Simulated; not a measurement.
# Angle-resolved view of bilayer T-MgI2

Aim: the bands that angle-resolved photoemission would see on bilayer T-MgI2, and the vacuum level.

Calculated with an electronic-structure code; DFT, PBEsol, plane-wave PAW, default files, scalar-relativistic, in the first sound run; inputs show where later runs differ.

The database entry behind the starting cell has ideal inner coordinates that were not refined, so it need not match the best structure at ambient conditions.

### Step 1. The structure

Symmetry: P-3m1, No. 164, trigonal system. The conventional cell has a = 4.140 Å, b = 4.140 Å, c = 6.880 Å, α = 90.00°, β = 90.00°, γ = 120.00°. I has 3 Mg at 2.94 Å nearest. Mg has 6 I at 2.94 Å nearest. Farther neighbours and most contacts between anions are not listed.

Coordinates:

```cif
data_structure
_symmetry_space_group_name_H-M 'P 1'
_symmetry_Int_Tables_number 1
_cell_length_a 4.1400
_cell_length_b 4.1400
_cell_length_c 6.8800
_cell_angle_alpha 90.000
_cell_angle_beta 90.000
_cell_angle_gamma 120.000
_cell_volume 102.12
loop_
_atom_site_label
_atom_site_type_symbol
_atom_site_fract_x
_atom_site_fract_y
_atom_site_fract_z
_atom_site_occupancy
I1 I 0.66667 0.33333 0.75000 1
I2 I 0.33333 0.66667 0.25000 1
Mg3 Mg 0.00000 0.00000 0.00000 1
```

### Step 2. The crystal that the slab is cut from

The crystal itself, as given and without relaxation, is the reference for what the surface changes.

input.yaml

```yaml
crystal:
  lattice:
    - [4.14, 0.0, 0.0]
    - [-2.07, 3.5853451717, 0.0]
    - [0.0, 0.0, 6.88]
  atoms:
    - { symbol: I, position: [0.6666666667, 0.3333333333, 0.75] }
    - { symbol: I, position: [0.3333333333, 0.6666666667, 0.25] }
    - { symbol: Mg, position: [0.0, 0.0, 0.0] }
kpoints:
  mp_grid: { grid: [12, 12, 4] }
scf:
  occupations: { method: fermi_dirac, width: 0.02 }
  n_extra_bands: 12
hamiltonian:
  xc: pbesol
  pseudopotentials: { kind: paw }
output:
  forces: true
  stress: true
  efg: { contact_densities: true }
  dos:
    projected: true
    de: 0.05
    e_range: [-30, 12]
    nscf_kmesh: { grid: [12, 12, 6] }
```

Command:

```bash
> dft run input.yaml --threads 4 --pin off --max-ram 10240MiB --backend cpu --events-out ev --progress --plain --runs-dir out
```

Numbers of over 12 decimals in the logs are rounded to 6 here.

The log of the run:

```text
scf.n_extra_bands = 12 over 22 filled bands (N_el = 44.0): the run solves 34 bands
I: output.efg is read without spin–orbit coupling, which moves field gradients at and beside such atoms by some per cent and up to a factor of two; PAW files take it under magnetization.noncollinear and magnetization.spin_orbit
Engine: dft, x86_64-unknown-linux-gnu
Pseudopotentials: kind: paw
Pseudopotential: I, paw, valence charge 17, recommended cutoff 420 eV (normal), I.paw
Pseudopotential: Mg, paw, valence charge 10, recommended cutoff 420 eV (normal), Mg.paw
Functional definition: PBEsol
  exchange = pbesol_x
  correlation = pbesol_c
Crystal: 3 atoms, lattice volume = 102.122 Å³
Basis set: ecut = 420 eV, 1979 PW (Γ), exchange–correlation on 60×60×96 points (8 copies of the dense FFT grid, shifted against one another)
Bands: 34, of which v1, the nominal top of the filled ones, is band 22 counted from 1 (21 counted from 0)
Symmetry: 12 space group operations
Space group: P-3m1 (ITA 164), of the structure as read, at distance tolerance 4.7e-5 Å
k-points: 69 of 576
Non-local potential: I, projectors of the file, l = 0: 2, l = 1: 2, l = 2: 2, l = 3: 2
Non-local potential: Mg, projectors of the file, l = 0: 3, l = 1: 2, l = 2: 1
PAW form: soft (Blöchl's): semilocal exchange-correlation on the pseudo side does not see the compensation charge
PAW frozen core: I, regenerated for the run's functional, and the local potential with it (the file was generated under x = pbe(κ = 0.804, μ = 0.219515), c = pbe(β = 0.066725))
PAW frozen core: Mg, regenerated for the run's functional, and the local potential with it (the file was generated under x = pbe(κ = 0.804, μ = 0.219515), c = pbe(β = 0.066725))
PAW one-centre angular grid: I, 590 points (default); XC on 64 Gauss nodes
PAW one-centre angular grid: Mg, 110 points (default); XC on 64 Gauss nodes
Initial density: superposition of atomic densities (neutral atoms: chi_scale 0, normalization atom), corrected by the library's trained network
Initial wavefunctions: pseudopotential atomic-orbital guess
Functional: x = pbesol(κ = 0.804, μ = 0.123457), c = pbesol(β = 0.046)
SCF iter   1: F=—  HF=-16779.811233 eV  |F-HF|=—  |Δ(HF+E_count)|=         —  Δρ=1.96e-3  dr2=2.63e-3  ethr=1.77e-3  ⟨swp⟩=7.7  Hψ=12588  notcnv=0  defer=98
preconditioner: auto → Resta (q_TF=auto, 2.371 Å⁻¹)  ε∞=2.3  [insulator: Δε(μ)=3.421 eV  Ē_g=12.673 eV  σ=0.020 eV  W_gap=1.00  n_scr=22 (ndim 8)  ℏωp=14.7 eV  f_vac=0.077  D(μ)=0.00/eV (n_scr^D=0)  ε∞_Penn≈2.3]
SCF iter   2: F=—  HF=-16779.809489 eV  |F-HF|=—  |Δ(HF+E_count)|=   1.74e-3  Δρ=1.13e-3  dr2=1.31e-3  ethr=5.97e-6  ⟨swp⟩=2.1  Hψ=4056  notcnv=0  defer=368
SCF iter   3: F=—  HF=-16779.809808 eV  |F-HF|=—  |Δ(HF+E_count)|=   3.19e-4  Δρ=5.94e-4  dr2=8.56e-4  ethr=2.98e-6  ⟨swp⟩=2.0  Hψ=3877  notcnv=0  defer=368
SCF iter   4: F=—  HF=-16779.809437 eV  |F-HF|=—  |Δ(HF+E_count)|=   3.71e-4  Δρ=2.09e-4  dr2=7.27e-5  ethr=1.95e-6  ⟨swp⟩=3.0  Hψ=3528  notcnv=0  defer=368
SCF iter   5: F=—  HF=-16779.809405 eV  |F-HF|=—  |Δ(HF+E_count)|=   3.15e-5  Δρ=6.27e-5  dr2=5.60e-6  ethr=1.65e-7  ⟨swp⟩=2.0  Hψ=3422  notcnv=0  defer=368
SCF iter   6: F=—  HF=-16779.809404 eV  |F-HF|=—  |Δ(HF+E_count)|=   1.50e-6  Δρ=2.49e-5  dr2=1.40e-6  ethr=1.27e-8  ⟨swp⟩=3.0  Hψ=3284  notcnv=0  defer=368
SCF iter   7: F=-16779.809403 eV  HF=-16779.809403 eV  |F-HF|=7.65e-9  |Δ(HF+E_count)|=   5.35e-7  Δρ=3.22e-6  dr2=2.26e-8  ethr=2.27e-10  ⟨swp⟩=9.7  Hψ=13252  notcnv=0
SCF 1 converged in 7 iterations: F = -16779.809403 eV  dr2 = 2.26e-8
  greatest PAW one-centre occupation: 1.000 electrons in one spin orbital (limit 2), on the Mg atom at site 2 (counted from 0), in its partial waves of l = 0
NSCF: frozen V_eff on 100 k-points
SCF converged after 7 iterations
Free energy (F): -16779.809403 eV
Harris-Foulkes:  -16779.809403 eV  (|F-HF|=7.65e-9)
Internal energy: -16779.809403 eV  (E = F + TS)
E sigma→0 (E₀):  -16779.809403 eV
Fermi energy:    6.585572 eV
--- Per-component energies (eV) ---
  E_band       = -1123.497090
  E_kinetic    = 454.104290
  E_local      = -5736.505916  (includes V_loc(G=0)·N_el)
  E_nonlocal   = -81.246058
  E_hartree    = 2698.468704
  E_xc         = -282.725298
  E_vxc        = -293.700170  (∫ρ·V_xc dr)
  E_paw        = -9755.535521  (= ΣΔE_a)
  E_vpaw       = -863.084062  (= ΣTr[D̂ρ^β])
  E_aug_tail   = 0.000030  (compensation charges beyond the density's cutoff)
  E_ewald      = -4077.252780
  E_core_change = 0.883146  (= ΣΔE_core)
  E_smearing   = -0.000000  (= −TS)
  E_closure    = -0.000000  (closes the sum)
  Σ components = -16779.809403   (vs F -16779.809403, Δ=0.00e0)
--- Forces (eV/Å), atoms counted from 1 ---
  atom   1  I      0.00000000    -0.00000000     0.29458778
  atom   2  I     -0.00000000     0.00000000    -0.29458778
  atom   3  Mg     0.00000000     0.00000000     0.00000000
  max |Σ_I F_I| component: 1.16e-18 eV/Å
--- Stress (GPa, compression-positive) ---
       -0.665776      -0.000000       0.000000
        0.000000      -0.665776       0.000000
        0.000000       0.000000      -1.111508
  P = ⅓ Tr σ = -0.8144 GPa (-8.144 kbar)
--- PAW observables at the nuclei: V_zz in 10²¹ V/m², potentials from the cell's mean, atoms counted from 1 ---
  atom   1  I  V_zz =    -1.667746   η = 0.0000   by run symmetry: allowed
            electrostatic potential = -8886.603892 V   contact ρ = 1601680.093890 e/Å³
  atom   2  I  V_zz =    -1.667746   η = 0.0000   by run symmetry: allowed
            electrostatic potential = -8886.603892 V   contact ρ = 1601680.093890 e/Å³
  atom   3  Mg V_zz =    -0.062155   η = 0.0000   by run symmetry: allowed
            electrostatic potential = -1099.526591 V   contact ρ = 7762.366027 e/Å³
--- Band table (eV; the first three rows and the last of 69) ---
  k-point 0: bands = [... 18 lower, 4.5008, 4.8456, 4.8698, 4.8698, 8.3880, 9.6087, 11.6442, 11.6442, ... 8 higher]
  k-point 1: bands = [... 18 lower, 4.5472, 4.5472, 4.8213, 4.8213, 8.9687, 9.6586, 11.5357, 11.5357, ... 8 higher]
  k-point 2: bands = [... 18 lower, 4.6241, 4.6241, 4.7423, 4.7423, 9.4944, 9.6738, 11.4461, 11.4461, ... 8 higher]
  k-point 68: bands = [... 18 lower, 2.1090, 2.6054, 4.3113, 4.3113, 9.5414, 10.3749, 10.3749, 11.9857, ... 8 higher]
```

It took 5.5 s on 4 threads of Intel Xeon Platinum 8488C (Sapphire Rapids), shared host; peak memory 0.59 GiB.

Reading the cycles: dr2 is the Hartree energy of the density residual (eV), the measure of convergence; HF is the Harris–Foulkes estimate of the energy, which meets the free energy F at convergence.

Numbers from this step:

| Item | Value |
| --- | --- |
| free energy | -16779.8094 eV |
| Fermi energy | 6.586 eV |
| symmetry operations | 12 |
| pressure | -0.8144 GPa |
| gap on the k-mesh | 3.436 eV |
| zero of energy | valence-band maximum |
| share of occupied states in no projected shell | 0.0146 of the occupied states in the window |

The DOS has structure finer than the step of the table below, so its rows give means over 1 eV, whole bins alone (the curve runs from -13.6 to 10.5 eV). Peaks (eV: height): total -11.2: 9.73, -3.3: 4.63, -0.6: 8.19, 6.8: 5.47; I 5p -3.3: 3.41, -0.6: 8.06; I 5s -11.2: 9.63; Mg 3s -11.9: 0.228, -3.3: 1.08, 4.3: 1.09; Mg 3p* 6.3: 3.70, 6.8: 5.27, 7.2: 4.66, 8.9: 3.75.

* holds the states left over by the projection beside any projected weight of its own. DOS against E, zero at the valence-band maximum; means over each step; values in states/eV/cell:

```csv
E (eV),total,I 5p,I 5s,Mg 3s,Mg 3p*
-13,0,0,0,0,0
-12,1.00,0.0100,0.888,0.103,7.6e-4
-11,3.00,0.0183,2.94,0.0365,0.00464
-10,0,0,0,0,0
-9,0,0,0,0,0
-8,0,0,0,0,0
-7,0,0,0,0,0
-6,0,0,0,0,0
-5,0,0,0,0,0
-4,0.206,0.156,0.00298,0.0461,0.00115
-3,2.99,2.47,0.0723,0.403,0.0410
-2,2.48,2.37,0.0112,0.0310,0.0673
-1,4.76,4.63,0.0109,0.0237,0.0977
0,1.57,1.55,0.00141,0.00149,0.0207
1,0,0,0,0,0
2,0,0,0,0,0
3,0.0272,0.00596,4.0e-4,0.0163,0.00457
4,1.61,0.391,0.0354,0.851,0.336
5,1.29,0.113,0.0220,0.213,0.944
6,3.00,0.0863,0.00635,0.0785,2.83
7,3.74,0.0934,0.00307,0.0529,3.59
8,1.93,0.0264,0.00145,0.0250,1.88
9,2.78,0.0213,0.00157,0.0369,2.72
10,2.47,0.0143,8.9e-4,0.0262,2.43
```

The spectra weight each projected shell by its atomic cross section (Dirac–Hartree–Slater) and angular factor, for linear light with the analyser at 30° from the polarisation. Broadening, on top of any smearing of the DOS itself: a Gaussian of 0.6 eV and a Lorentzian of 0.05 eV plus 0 times the binding energy (full widths), Fermi edge at 77 K. Curves are cut 10 eV under the photon energy, above any shell that the free atom's threshold puts out of reach, or at the lower edge of the window: 10.2 eV at 21.2 eV, 13.6 eV at 100 eV, 13.6 eV at 600 eV, 13.6 eV at 1486.7 eV and 13.6 eV at 9251.7 eV. Dipole terms alone, which is rough above 3 keV; no background, satellites or final-state effects.

How the area divides among the shells (%):

| shell | 21.2 eV | 100 eV | 600 eV | 1486.7 eV | 9251.7 eV |
| --- | --- | --- | --- | --- | --- |
| I 5s | 0.0 | 56.3 | 33.5 | 32.2 | 49.4 |
| I 5p | 99.7 | 36.7 | 64.8 | 66.8 | 50.2 |
| Mg 3s | 0.3 | 5.9 | 1.7 | 1.0 | 0.4 |

Cross sections used, in Mb an electron:

```
shell  21.2 eV  100 eV  600 eV  1486.7 eV  9251.7 eV
 I 5s        -   0.046  0.0044     9.6e-4     2.8e-5
 I 5p      1.9   0.024  0.0033     7.5e-4     1.2e-5
Mg 3s     0.12   0.029  0.0013     1.8e-4     1.4e-6
```

### Step 3. Relaxation

System of this step: MgI2. The cell holds 6 atoms: 4 I and 2 Mg. Its edges and angles: a = 4.140 Å, b = 4.140 Å, c = 25.320 Å, α = 90.0°, β = 90.0°, γ = 120.0°. It derives from MgI2. How the cell was made: sheets cut from a layered crystal; 2 sheets. Regions: L1, 1 atom (1 I); L2, 1 atom (1 Mg); L3, 1 atom (1 I); rest, 3 atoms (2 I and 1 Mg). Vacuum lies along c.

The cut or typed positions aren't at rest, and spectra shift with geometry, so the relaxation comes first. A dispersion term is on, which sets the spacing of the sheets.

input.yaml

```yaml
crystal:
  lattice:
    - [4.14, 0.0, 0.0]
    - [-2.07, 3.585345172, 0.0]
    - [0.0, 0.0, 25.32]
  atoms:
    - { symbol: I, position: [0.333333333, 0.666666667, 0.703791469] }
    - { symbol: Mg, position: [0.0, 0.0, 0.635860979] }
    - { symbol: I, position: [0.666666667, 0.333333333, 0.56793049] }
    - { symbol: I, position: [0.333333333, 0.666666667, 0.43206951] }
    - { symbol: Mg, position: [0.0, 0.0, 0.364139021] }
    - { symbol: I, position: [0.666666667, 0.333333333, 0.296208531] }
kpoints:
  mp_grid: { grid: [6, 6, 1] }
scf:
  occupations: { method: fermi_dirac, width: 0.02 }
  n_extra_bands: 8
hamiltonian:
  xc: pbesol
  pseudopotentials: { kind: paw }
  dispersion: d3bj
output:
  forces: true
  write_potential: true
  volumetric_format: []
relax:
  f_tol: 0.03
  max_steps: 45
```

The log of the run:

```text
[...]
Crystal: 6 atoms, lattice volume = 375.833 Å³
Basis set: ecut = 420 eV, 7225 PW (Γ), exchange–correlation on 60×60×360 points (8 copies of the dense FFT grid, shifted against one another)
Bands: 52, of which v1, the nominal top of the filled ones, is band 44 counted from 1 (43 counted from 0)
Symmetry: 12 space group operations
[...]
k-points: 7 of 36
[...]
SCF iter   1: F=—  HF=-33561.015809 eV  |F-HF|=—  |Δ(HF+E_count)|=         —  Δρ=1.57e-3  dr2=1.09e-2  ethr=1.77e-3  ⟨swp⟩=17.6  Hψ=2027  notcnv=0  defer=1
[...]
SCF iter   6: F=-33561.016369 eV  HF=-33561.016369 eV  |F-HF|=3.55e-7  |Δ(HF+E_count)|=   2.14e-6  Δρ=8.96e-6  dr2=9.97e-7  ethr=1.01e-8  ⟨swp⟩=9.4  Hψ=2718  notcnv=0
SCF 1 converged in 6 iterations: F = -33561.016369 eV  dr2 = 9.97e-7
[...]
relax step   1: F+E_penalty+E_count = -33561.01636889 eV  Δ(F+E_penalty+E_count) = +0.000e0 eV  max|allowed force component| = 3.268e-1 eV/Å  Δτ_max = 0.0000 Å  (6 SCF iters, dr2 threshold 2.25e-5 eV, accepted)
[...]
iter 1 solved again at ethr=4.83e-5 eV; its pass at ethr=3.10e-3 eV (dr2=4.25e-2 eV) is discarded
[...]
SCF iter   6: F=-33561.061208 eV  HF=-33561.061208 eV  |F-HF|=4.44e-7  |Δ(HF+E_count)|=   4.41e-6  Δρ=1.02e-5  dr2=4.44e-7  ethr=7.58e-9  ⟨swp⟩=11.6  Hψ=2890  notcnv=0
SCF 2 converged in 6 iterations: F = -33561.061208 eV  dr2 = 4.44e-7
  Residual-converged pass: ⟨swp⟩=1.1  Hψ=393  notcnv=0  max |occ|·‖R‖ = 6.9e-9 eV (tolerance 1.0e-8 eV)  dr2=4.44e-7  dr2_onsite=2.54e-8  max |Δocc| = 0.0e0
relax step   2: F+E_penalty+E_count = -33561.06120841 eV  Δ(F+E_penalty+E_count) = -4.484e-2 eV  max|allowed force component| = 1.737e-1 eV/Å  Δτ_max = 0.1930 Å  (6 SCF iters, dr2 threshold 6.67e-6 eV, accepted)
SCF iter   1: F=—  HF=-33561.058733 eV  |F-HF|=—  |Δ(HF+E_count)|=         —  Δρ=4.24e-3  dr2=4.51e-2  ethr=1.07e-3  ⟨swp⟩=7.7  Hψ=1125  notcnv=0  defer=6
[...]
SCF iter   6: F=-33561.062993 eV  HF=-33561.062993 eV  |F-HF|=2.83e-7  |Δ(HF+E_count)|=   1.41e-6  Δρ=2.56e-5  dr2=1.46e-6  ethr=2.14e-9  ⟨swp⟩=9.7  Hψ=2774  notcnv=0
SCF 3 converged in 6 iterations: F = -33561.062993 eV  dr2 = 1.46e-6
relax step   3: F+E_penalty+E_count = -33561.06299310 eV  Δ(F+E_penalty+E_count) = -1.785e-3 eV  max|allowed force component| = 1.507e-1 eV/Å  Δτ_max = 0.1942 Å  (6 SCF iters, dr2 threshold 1.89e-6 eV, accepted)
[...]
relax step   4: F+E_penalty+E_count = -33561.07366568 eV  Δ(F+E_penalty+E_count) = -1.067e-2 eV  max|allowed force component| = 1.498e-2 eV/Å  Δτ_max = 0.0715 Å  (4 SCF iters, dr2 threshold 6.42e-6 eV, accepted)
[...]
SCF iter   4: F=-33561.073667 eV  HF=-33561.073667 eV  |F-HF|=8.66e-9  |Δ(HF+E_count)|=   3.04e-8  Δρ=1.42e-6  dr2=8.35e-9  ethr=1.14e-10  ⟨swp⟩=8.0  Hψ=2330  notcnv=0
SCF 5 converged in 4 iterations: F = -33561.073667 eV  dr2 = 8.35e-9
relax step   5: F+E_penalty+E_count = -33561.07366697 eV  Δ(F+E_penalty+E_count) = -1.298e-6 eV  max|allowed force component| = 1.543e-2 eV/Å  Δτ_max = 0.0000 Å  (4 SCF iters, accepted)
NSCF: frozen V_eff on 7 k-points
the band table was solved once a step of the walk had ended and its energy, with any forces and stress, was formed, with the checks that follow a solve (2065 applications of the Hamiltonian). They found nothing against the state; the energy, forces and stress were not computed again (output.eigenvalues in the input reference)
SCF converged after 4 iterations
Free energy (F): -33561.073667 eV
[...]
Internal energy: -33561.073667 eV  (E = F + TS)
E sigma→0 (E₀):  -33561.073667 eV
Fermi energy:    1.480837 eV
[...]
--- Forces (eV/Å), atoms counted from 1 ---
  atom   1  I      0.00000000     0.00000000     0.01543345
  atom   2  Mg     0.00000000    -0.00000000    -0.00067268
  atom   3  I     -0.00000000    -0.00000000     0.01207404
  atom   4  I     -0.00000000     0.00000000    -0.01207404
  atom   5  Mg     0.00000000     0.00000000     0.00067268
  atom   6  I      0.00000000    -0.00000000    -0.01543345
  max |Σ_I F_I| component: 1.73e-18 eV/Å
--- Band table (eV; the first three rows and the last of 7) ---
  k-point 0: bands = [... 40 lower, -0.4055, -0.4055, -0.3240, -0.3240, 3.6076, 4.1518, 4.4160, 4.5015, ... 4 higher]
  k-point 1: bands = [... 40 lower, -0.9194, -0.5182, -0.3803, -0.3733, 4.3425, 4.5007, 5.0873, 5.2609, ... 4 higher]
  k-point 2: bands = [... 40 lower, -0.9697, -0.7926, -0.6956, -0.5984, 3.6079, 3.8477, 4.8785, 5.2485, ... 4 higher]
  k-point 6: bands = [... 40 lower, -1.3819, -1.3819, -0.8420, -0.8420, 3.8073, 4.4855, 5.8102, 5.8102, ... 4 higher]
--- Relaxed structure (5 steps of the walk, 5 accepted, 0 SCFs on fresh bases) ---
  F+E_penalty+E_count = -33561.07366697 eV   max|allowed force component| = 1.543e-2 eV/Å
  atoms:
    - { symbol: I, position: [0.333333, 0.666667, 0.692854] }
    - { symbol: Mg, position: [-3.67431110799922e-18, 0, 0.627744] }
    - { symbol: I, position: [0.666667, 0.333333, 0.562832] }
    - { symbol: I, position: [0.333333, 0.666667, 0.437168] }
    - { symbol: Mg, position: [3.674311107999219e-18, 0, 0.372256] }
    - { symbol: I, position: [0.666667, 0.333333, 0.307146] }
```

Elapsed: 6.4 s, on 4 threads; peak memory 0.88 GiB.

Relaxation path:

| step | energy less that of the first step (eV) | largest force component (eV/Å) |
| --- | --- | --- |
| 1 | 0.0000 | 0.3268 |
| 2 | -0.0448 | 0.1737 |
| 3 | -0.0466 | 0.1507 |
| 4 | -0.0573 | 0.0150 |
| 5 | -0.0573 | 0.0154 |

Forces are held to the 12 operations that the run works with; a distortion that breaks them can't arise in this run.

The atoms that moved most (Å):

| atom | dx | dy | dz | length |
| --- | --- | --- | --- | --- |
| I1 | 0.000 | 0.000 | -0.277 | 0.277 |
| I6 | 0.000 | 0.000 | 0.277 | 0.277 |
| Mg2 | 0.000 | 0.000 | -0.206 | 0.206 |
| Mg5 | 0.000 | 0.000 | 0.206 | 0.206 |
| I4 | 0.000 | 0.000 | 0.129 | 0.129 |
| I3 | 0.000 | 0.000 | -0.129 | 0.129 |

The relaxed structure:

```xyz
6
Lattice="4.1400 0.0000 0.0000 -2.0700 3.5853 0.0000 0.0000 0.0000 25.3200" Properties=species:S:1:pos:R:3
I     0.0000    2.3902   17.5431
Mg    0.0000    0.0000   15.8945
I     2.0700    1.1951   14.2509
I     0.0000    2.3902   11.0691
Mg    0.0000    0.0000    9.4255
I     2.0700    1.1951    7.7769
```

This step gave:

- free energy: -33561.0737 eV
- Fermi energy: 1.481 eV
- gap on the k-mesh: 3.612 eV
- ionisation potential, upper face: 6.406 eV
- upper vacuum level less the lowest empty level (Kohn–Sham affinity): 2.793 eV
- ionisation potential, lower face: 6.406 eV

The relaxation ends 9.5 meV an atom lower, with a largest force component of 0.015 eV/Å.

(Continued in part 2 of 3.)

[Logs are printed without paths, hosts, clocks, repeated set-up lines and the standing remarks that a program may print on its own settings, such as how far it seeks lower states.]

[Hosts, paths, dates, database ids (printed as entryN), source tags and the programs' standing remarks are cut or masked in the printed files.]

[Maps of the electrostatic potential energy from the program leave out the sawtooth potential of an applied field or a dipole correction, so their vacuum need not be flat; work functions include it.]
